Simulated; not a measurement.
# Zr_Be in BeH2 (Ibam), charge +1, part 2 of 2

How does the lattice of BeH2 (Ibam) respond to Zr_Be at charge +1, and which states lie at the filling edge? The model is a cell of 72 host atoms with 1 Be taken out and 1 Zr put in.

Plane-wave PAW DFT, PBEsol; relaxation and single points of a defect supercell at fixed charge in a uniform background.

So far: The structure; Geometry, PBEsol.

## Step 3: Single point

Level of this step: plane-wave PAW DFT, PBEsol; single point of a charged defect supercell on the structure relaxed with PBEsol; PAW set soft_1.

This run also reports how far each state near the gap is spread, and the spin density at the nuclei.

Contents of qp1_M1.point/input.yaml:

```yaml
crystal:
  checkpoint: "../qp1_M1.relax.run"
  host: checkpoint
total_charge: 1
basis:
  ecutwfc: 420
  xc_grid: 2
hamiltonian:
  xc: pbesol
  pseudopotentials: { kind: paw, paw: { folder: soft_1 }, xc_functional: pbe }
kpoints:
  mp_grid: { grid: [1, 1, 1] }
magnetization:
  spin_polarized: true
  initial_magnetization: 1
  spin_locking: { lock_magnetization: hard }
scf:
  occupations: { method: fixed }
  max_iter: 80
output:
  forces: true
  eigenvalues: true
  charged_corrections:
    epsilon: [3.63, 3.74, 3.59]
    static_epsilon: [4.37, 5.16, 5.26]
    defect_position: [0.125, 0.625, 0.875]
  eigenstates: { localisation: true }
  populations: true
  efg: {}
checkpoint:
  read: "../qp1_M1.relax.run"
  write: "../qp1_M1.point.run"
  compress: false
  write_wavefunctions: false
  write_every: 100000
```

On the command line:

```sh
dft run input.yaml --threads 4 --pin off --max-ram 15073MiB --backend cpu --events-out ev --progress --plain --runs-dir out
```

Numbers of over 12 decimals in the logs are rounded to 6 here.

The program printed:

```text
[...]
crystal.checkpoint: the structure is that of <dir>, a `relax` run, at its step 10: its result, under pbesol at a charge of 1 e; 72 atoms read, 0 with a starting moment; crystal.structure_sha256 for this input is
Zr: output.efg is read without spin–orbit coupling, which moves field gradients at and beside such atoms by some per cent and up to a factor of two; PAW files take it under magnetization.noncollinear and magnetization.spin_orbit
[...]
Crystal: 72 atoms, lattice volume = 527.078 Å³
Basis set: ecut = 420 eV, 10297 PW (Γ), exchange–correlation on 160×120×144 points (8 copies of the dense FFT grid, shifted against one another)
Bands: 125, of which v1, the nominal top of the filled ones, is band 53 counted from 1 (52 counted from 0)
Symmetry: 1 space group operations
[...]
k-points: 1
[...]
Stability of the state it starts from, as read at its close in the collinear treatment: not read negative (Ritz values of 1 − χ₀K, real part plus size of imaginary part, from 1.0 to 1.2, by its mixing steps under no symmetry); [...]
Starting moments: Σ|m| = 1 μB on 72 of 72 sites; this step starts from the density that it was given
[...]
SCF iter   1: F=—  HF=-6960.764738 eV  |F-HF|=—  |Δ(HF+E_count)|=         —  Δρ=3.85e-7 (↑3.85e-7 ↓3.46e-7)  dr2=3.43e-9  dr2_m=5.84e-11  M=1.000 μB ∫|m|=1.138 μB  β_m=0.30  ethr=1.03e-11  ⟨swp⟩=4.0  Hψ=526  notcnv=0
[...]
SCF iter   2: F=-6960.764738 eV  HF=-6960.764738 eV  |F-HF|=1.62e-9  |Δ(HF+E_count)|=  9.99e-10  Δρ=2.76e-7 (↑2.76e-7 ↓2.52e-7)  dr2=1.79e-9  dr2_m=3.20e-11  M=1.000 μB ∫|m|=1.138 μB  ethr=3.26e-12  ⟨swp⟩=2.0  Hψ=332  notcnv=0
SCF 1 converged in 2 iterations: F = -6960.764738 eV  dr2 = 1.79e-9
[...]
SCF converged after 2 iterations
[...]
Magnetization: 1.0000 μB (53.0000 up, 52.0000 down)
Absolute magnetization: 1.1393 μB (∫|ρ↑−ρ↓|, with the PAW one-centre terms)
[...]
Per-site moments (μB) at R_I (Å): [(0.000261216, 0.588793), (0.000575164, 0.590713), (0.000259977, 0.588723), [... 69 left out ...]
Free energy (F): -6960.764738 eV
[...]
Internal energy: -6960.764738 eV  (E = F + TS)
E sigma→0 (E₀):  -6960.764738 eV
Fermi energy:    2.167607 (↑ 2.167607, ↓ 0.050926) eV
[...]
--- Forces (eV/Å), atoms counted from 1 ---
  atom   1  Be     0.00023423     0.00292077     0.00120874
  atom   2  Be    -0.00100462     0.00142120    -0.00496072
  [... 2 atoms left out ...]
  atom   5  Zr    -0.00339122    -0.00212842     0.00262839
  [... 15 atoms left out ...]
  atom  21  Be     0.00583709    -0.00387965    -0.00389914
  [... 6 atoms left out ...]
  atom  28  H      0.00030939     0.00248092     0.00206322
  [... 4 atoms left out ...]
  atom  33  H     -0.00715789     0.00349568     0.00114331
  [... 3 atoms left out ...]
  atom  37  H      0.00038179    -0.00393390    -0.00420817
  [... 6 atoms left out ...]
  atom  44  H      0.00365564    -0.00074718    -0.00121464
  [... 1 atom left out ...]
  atom  46  H     -0.00083827    -0.00278701    -0.00015290
  [... 2 atoms left out ...]
  atom  49  H     -0.00132117     0.00144577    -0.00374481
  [... 3 atoms left out ...]
  atom  53  H      0.00440794     0.00047098     0.00175990
  [... 11 atoms left out ...]
  atom  65  H     -0.00544407    -0.00242862    -0.00004365
  [... 7 atoms left out ...]
  max |Σ_I F_I| component: 1.93e-5 eV/Å
--- PAW observables at the nuclei: V_zz in 10²¹ V/m², potentials from the cell's mean, atoms counted from 1 ---
  [... 8 lines on atoms farther from the defect left out ...]
  atom   5  Zr V_zz =    -8.790524   η = 0.6420   by run symmetry: allowed
            electrostatic potential = -5914.634368 V   contact ρ = 507894.550663 e/Å³   contact ρ_s (e/Å³): all electrons -0.666044, valence -0.230244
  [... 30 lines on atoms farther from the defect left out ...]
  atom  21  Be V_zz =    +0.509022   η = 0.1939   by run symmetry: allowed
[...]
atom  28  H  V_zz =    +0.891609   η = 0.7663   by run symmetry: allowed
[...]
atom  33  H  V_zz =    +0.795919   η = 0.7688   by run symmetry: allowed
[...]
atom  37  H  V_zz =    +0.896488   η = 0.7581   by run symmetry: allowed
[...]
atom  44  H  V_zz =    -0.844482   η = 0.7344   by run symmetry: allowed
[...]
atom  46  H  V_zz =    +0.938010   η = 0.6713   by run symmetry: allowed
[...]
atom  49  H  V_zz =    +0.928829   η = 0.6812   by run symmetry: allowed
[...]
atom  53  H  V_zz =    -0.844006   η = 0.7315   by run symmetry: allowed
[...]
atom  65  H  V_zz =    +0.796350   η = 0.7682   by run symmetry: allowed
[...]
F Makov-Payne    = n/a  (the rows are of the electrons' constant alone; dft place-levels tells what screens the charge)
[...]
--- Band table (eV) ---
[...]
--- Löwdin populations: 72 sites ---
  site symbol       q [e]    m [muB]
     0     Be      0.5762     0.0016
     1     Be      0.5711     0.0005
  [... 2 atoms left out ...]
     4     Zr     11.5583     0.9011
  [... 15 atoms left out ...]
    20     Be      0.5571     0.0011
  [... 6 atoms left out ...]
    27      H      1.3760    -0.0093
  [... 4 atoms left out ...]
    32      H      1.3417    -0.0109
  [... 3 atoms left out ...]
    36      H      1.3769    -0.0094
  [... 6 atoms left out ...]
    43      H      1.4990    -0.0050
  [... 1 atom left out ...]
    45      H      1.5188    -0.0027
  [... 2 atoms left out ...]
    48      H      1.5175    -0.0028
  [... 3 atoms left out ...]
    52      H      1.4988    -0.0050
  [... 11 atoms left out ...]
    64      H      1.3418    -0.0109
  [... 7 atoms left out ...]
  spilling = 0.054988 (of n_electrons = 105.000000)
```

The job ended after 7.9 s (4 threads of Arm Neoverse V1, shared host; peak memory 0.85 GiB).

States next to the filling edge at the first k-point, on the run's own zero (eigenstates.tsv). The participation number counts the atoms that a state is spread over, of 72; bands count from 0.

```csv
spin,band,energy (eV),occupation,participation,largest share on,share
down,46,-0.930,1.00,38.3,H65,0.06
down,47,-0.825,1.00,27.8,H61,0.07
down,48,-0.793,1.00,43.0,H59,0.05
down,49,-0.623,1.00,19.6,H37,0.11
down,50,-0.565,1.00,42.0,H63,0.05
down,51,0.051,1.00,17.2,H25,0.13
down,52,3.044,0.00,6.7,Zr5,0.36
down,53,3.729,0.00,7.4,Zr5,0.34
down,54,3.846,0.00,9.2,Zr5,0.30
down,55,4.185,0.00,13.2,Zr5,0.24
down,56,4.619,0.00,22.6,Zr5,0.17
up,47,-0.833,1.00,26.7,H61,0.08
up,48,-0.812,1.00,42.2,H59,0.06
up,49,-0.648,1.00,20.8,H28,0.09
up,50,-0.583,1.00,41.6,H63,0.05
up,51,0.015,1.00,17.5,H25,0.14
up,52,2.168,1.00,5.0,Zr5,0.43
up,53,3.520,0.00,7.1,Zr5,0.35
up,54,3.627,0.00,8.6,Zr5,0.31
up,55,4.040,0.00,12.0,Zr5,0.25
up,56,4.514,0.00,17.3,Zr5,0.21
up,57,4.825,0.00,57.5,Zr5,0.03
```

Under PBEsol at the zone centre alone, the highest filled state is spin up, spread over 5 of 72 atoms, and the lowest empty one, 0.88 eV above it, is spin down, spread over 7 of 72 atoms.

Löwdin populations of the atoms near the centre, and their excess over far atoms of the same element, which can also hold differences between inequivalent host sites (the log counts sites from 0):

```csv
atom,distance from the centre (Å),electrons,excess
Zr5,0.52,11.558,-
H33,1.52,1.342,-0.241
H65,1.52,1.342,-0.241
H37,2.18,1.377,-0.206
H28,2.20,1.376,-0.207
H53,2.29,1.499,-0.084
H44,2.29,1.499,-0.084
H46,2.36,1.519,-0.064
```

The largest moments in the atoms' spheres: Zr5 0.21, H32 0.01, H62 0.01, H58 0.00, H69 0.00, H65 0.00 μB.

Contact couplings A = (2/3) μ0 ge μB gN μN ρs / (2S h), for each element's most abundant magnetic isotope:

```csv
atom,isotope,distance from the centre (Å),contact spin density (e/Å³),A (MHz)
Zr5,91Zr,0.52,-0.666,41.2
H32,1H,3.47,0.0378,25.0
H62,1H,3.46,0.0373,24.7
H37,1H,2.18,-0.0270,-17.9
H28,1H,2.20,-0.0269,-17.8
H33,1H,1.52,-0.0267,-17.7
H65,1H,1.52,-0.0267,-17.7
H58,1H,3.38,0.0256,17.0
H69,1H,3.39,0.0256,16.9
H53,1H,2.29,-0.0200,-13.2
```

## Step 4: Single point

qp1_M1.s4/input.yaml, as its differences from qp1_M1.point/input.yaml of step 3:

```diff
@@ -19,2 +19,3 @@
   max_iter: 80
+  eigensolver: { kind: davidson }
 output:
@@ -26,8 +27,4 @@
     defect_position: [0.125, 0.625, 0.875]
-  eigenstates: { localisation: true }
-  populations: true
-  efg: {}
 checkpoint:
-  read: "../qp1_M1.relax.run"
-  write: "../qp1_M1.point.run"
+  write: "../qp1_M1.s4.run"
   compress: false
```

The program printed:

```text
[...]
davidson cushion auto → on  (no smearing: the cushion is to keep the highest requested band from converging to the state above it; pin scf.eigensolver.cushion to override)
Crystal: 72 atoms, lattice volume = 527.078 Å³
Basis set: ecut = 420 eV, 10297 PW (Γ), exchange–correlation on 160×120×144 points (8 copies of the dense FFT grid, shifted against one another)
Bands: 125, of which v1, the nominal top of the filled ones, is band 53 counted from 1 (52 counted from 0)
Symmetry: 1 space group operations
[...]
k-points: 1
[...]
Starting moments: Σ|m| = 1 μB on 1 of 72 sites
[...]
iter 1 solved again at ethr=3.42e-2 eV; its pass at ethr=1.00e-1 eV (dr2=3.59e1 eV) is discarded
[...]
atom   1  Be     0.00023403     0.00291719     0.00120894
  atom   2  Be    -0.00100867     0.00142176    -0.00495880
  [... 2 atoms left out ...]
  atom   5  Zr    -0.00329532    -0.00212790     0.00262524
  [... 15 atoms left out ...]
  atom  21  Be     0.00582793    -0.00388259    -0.00389574
  [... 6 atoms left out ...]
  atom  28  H      0.00032577     0.00245699     0.00203425
  [... 4 atoms left out ...]
  atom  33  H     -0.00718617     0.00347746     0.00117404
  [... 3 atoms left out ...]
  atom  37  H      0.00039912    -0.00390978    -0.00418125
  [... 6 atoms left out ...]
  atom  44  H      0.00366295    -0.00072935    -0.00122543
  [... 1 atom left out ...]
  atom  46  H     -0.00082136    -0.00278977    -0.00014353
  [... 2 atoms left out ...]
  atom  49  H     -0.00130250     0.00144913    -0.00375504
  [... 3 atoms left out ...]
  atom  53  H      0.00441558     0.00045257     0.00176962
  [... 11 atoms left out ...]
  atom  65  H     -0.00547032    -0.00241007    -0.00007580
  [... 7 atoms left out ...]
  max |Σ_I F_I| component: 2.17e-5 eV/Å
[...]
--- Band table (eV) ---
[...]
[key lines of the parts left out:]
SCF converged after 9 iterations
Magnetization: 1.0000 μB (53.0000 up, 52.0000 down)
Free energy (F): -6960.764738 eV
Fermi energy:    2.167637 (↑ 2.167637, ↓ 0.050924) eV
```

The job ended after 7.4 s (4 threads; peak memory 0.91 GiB).

The largest moments in the atoms' spheres: Zr5 0.21, H32 0.01, H62 0.01, H58 0.00, H69 0.00, H65 0.00 μB.

## Step 5: Single point on the relaxed structure

qp1_M1.s5/input.yaml, as its differences from qp1_M1.s4/input.yaml of step 4:

```diff
@@ -19,3 +19,3 @@
   max_iter: 80
-  eigensolver: { kind: davidson }
+  mixing: { algorithm: broyden }
 output:
@@ -28,3 +28,3 @@
 checkpoint:
-  write: "../qp1_M1.s4.run"
+  write: "../qp1_M1.s5.run"
   compress: false
```

The program printed:

```text
[...]
Warning: This run holds its total moment fixed (magnetization.spin_locking.lock_magnetization: hard) and mixes its density by anderson or broyden (scf.mixing.algorithm, typed or taken by auto). [...]
[...]
Crystal: 72 atoms, lattice volume = 527.078 Å³
Basis set: ecut = 420 eV, 10297 PW (Γ), exchange–correlation on 160×120×144 points (8 copies of the dense FFT grid, shifted against one another)
Bands: 125, of which v1, the nominal top of the filled ones, is band 53 counted from 1 (52 counted from 0)
Symmetry: 1 space group operations
[...]
k-points: 1
[...]
Starting moments: Σ|m| = 1 μB on 1 of 72 sites
[...]
SCF iter   1: F=—  HF=-6973.095797 eV  |F-HF|=—  |Δ(HF+E_count)|=         —  Δρ=4.49e-2 (↑4.49e-2 ↓4.45e-2)  dr2=3.58e1  dr2_m=2.09e-1  M=1.000 μB ∫|m|=1.077 μB  β_m=1.20  ethr=3.10e-3  ⟨swp⟩=4.5  Hψ=956  notcnv=0  defer=138
[...]
atom   1  Be     0.00023239     0.00291878     0.00121156
  atom   2  Be    -0.00100931     0.00142572    -0.00495980
  [... 2 atoms left out ...]
  atom   5  Zr    -0.00333425    -0.00212753     0.00262470
  [... 15 atoms left out ...]
  atom  21  Be     0.00582679    -0.00388291    -0.00389308
  [... 6 atoms left out ...]
  atom  28  H      0.00031615     0.00248299     0.00206317
  [... 4 atoms left out ...]
  atom  33  H     -0.00717056     0.00349643     0.00114733
  [... 3 atoms left out ...]
  atom  37  H      0.00038954    -0.00393570    -0.00421033
  [... 6 atoms left out ...]
  atom  44  H      0.00366012    -0.00074343    -0.00121514
  [... 1 atom left out ...]
  atom  46  H     -0.00084228    -0.00278225    -0.00014782
  [... 2 atoms left out ...]
  atom  49  H     -0.00132316     0.00144195    -0.00375070
  [... 3 atoms left out ...]
  atom  53  H      0.00441330     0.00046653     0.00175906
  [... 11 atoms left out ...]
  atom  65  H     -0.00545448    -0.00242856    -0.00004978
  [... 7 atoms left out ...]
  max |Σ_I F_I| component: 1.07e-5 eV/Å
[...]
--- Band table (eV) ---
[...]
[key lines of the parts left out:]
SCF converged after 13 iterations
Magnetization: 1.0000 μB (53.0000 up, 52.0000 down)
Free energy (F): -6960.764738 eV
Fermi energy:    2.167616 (↑ 2.167616, ↓ 0.050924) eV
```

Wall time 7.4 s (4 threads); peak memory 0.86 GiB.

The largest moments in the atoms' spheres: Zr5 0.21, H32 0.01, H62 0.01, H58 0.00, H69 0.00, H65 0.00 μB.

## Step 6: A series in threads

qp1_M1.s0/input.yaml, as its differences from qp1_M1.s5/input.yaml of step 5:

```diff
@@ -19,3 +19,2 @@
   max_iter: 80
-  mixing: { algorithm: broyden }
 output:
@@ -28,3 +27,3 @@
 checkpoint:
-  write: "../qp1_M1.s5.run"
+  write: "../qp1_M1.s0.run"
   compress: false
```

Single points on the same structure, on Arm Neoverse V1, shared host:

```csv
setting,threads,energy less the last (eV),largest force (eV/Å),SCF cycles,time,peak memory (GiB)
1,1,0.0000,0.008,9,22 s,0.83
2,2,0.0000,0.008,9,12 s,0.85
4,4,0.0000,0.008,9,6.4 s,0.86
8,4,0.0000,0.008,9,6.2 s,0.85
```

From the caveats of place-levels on the PBEsol run of this state at the zone centre alone, each cut to its opening words:

- charge +1 (1 μB): it parts from the run at its places by a charge that spreads by about 1.3 Å along one vector (1.1 Å or more is wide), by the spins about the atoms, where the [...]
- charge +1 (1 μB): its only k-point is the zone centre, where a defect's energies can be off by tenths of an eV or more
- charge +1 (1 μB): its alignment with the host at atomic sites is doubtful: the mean over the far sites moves by +0.1811 eV from their farther parts to their nearer, more than [...]
- charge +1 (1 μB): flagged: stability check not made

## Step 7: Summary of results

| Quantity | Value |
| --- | --- |
| charge | +1 |
| total moment | 1.00 μB, locked in the input |
| energy gained in the first finished relaxation of this state as set up | 11.02 eV, from the randomly displaced start |
| largest displacement from the ideal sites | 0.79 Å |
| neighbours of Zr5 | H 1.90, H 1.90, H 1.94, H 1.94, H 2.17, H 2.17 Å |
| correction by place-levels, image charge and alignment (PBEsol) | 1.05 eV |
| move of Zr5 off its site | 0.52 Å |
| highest filled state at the first k-point | spin up, spread over 5 of 72 atoms |
| lowest empty state at the first k-point | 0.88 eV above it, spin down, spread over 7 of 72 atoms |
| largest contact hyperfine coupling | 41 MHz (91Zr, Zr5) |

At charge +1 the cell relaxes by 11.02 eV from its start (a figure that depends in part on that start) in its first finished relaxation; after the last one (PBEsol) atoms stand up to 0.79 Å from the ideal sites; at the first k-point the highest filled state is spread over 5 of 72 atoms and the lowest empty one lies 0.88 eV above it. place-levels (PBEsol) holds charge +1 at 1 μB, and puts (+1/0) at 2.80 eV above the valence top, with a gap of 4.98 eV. The energy fell by 11.017 eV from the randomly displaced start; against the sites as typed, H28 ends farthest off, by 0.79 Å, once the mean shift is taken out. Against a neutral run at the same places, place-levels reads the difference in charge as wide (1.27 Å where it is widest against the cell, wide from 1.13 Å); the carrier so read can be that of either run. Limits: sampling at the zone centre alone can move energies of charged and open-shell states by tenths of an eV or more in cells of this size; the images are only 8.0 Å apart; PBEsol makes the gap too small and tends to spread out bound carriers.

[Logs are printed without paths, hosts, clocks, repeated set-up lines and the standing remarks that a program may print on its own settings, such as how far it seeks lower states.]

[Hosts, paths, dates, database ids (printed as entryN), source tags and the programs' standing remarks are cut or masked in the printed files.]

[A defect's name tells the site on which it was built; relaxed atoms can leave that site.]

[For some hosts the program warned that the k-mesh of the response run may be too coarse for force constants and the static dielectric constant; such warnings are not shown here.]
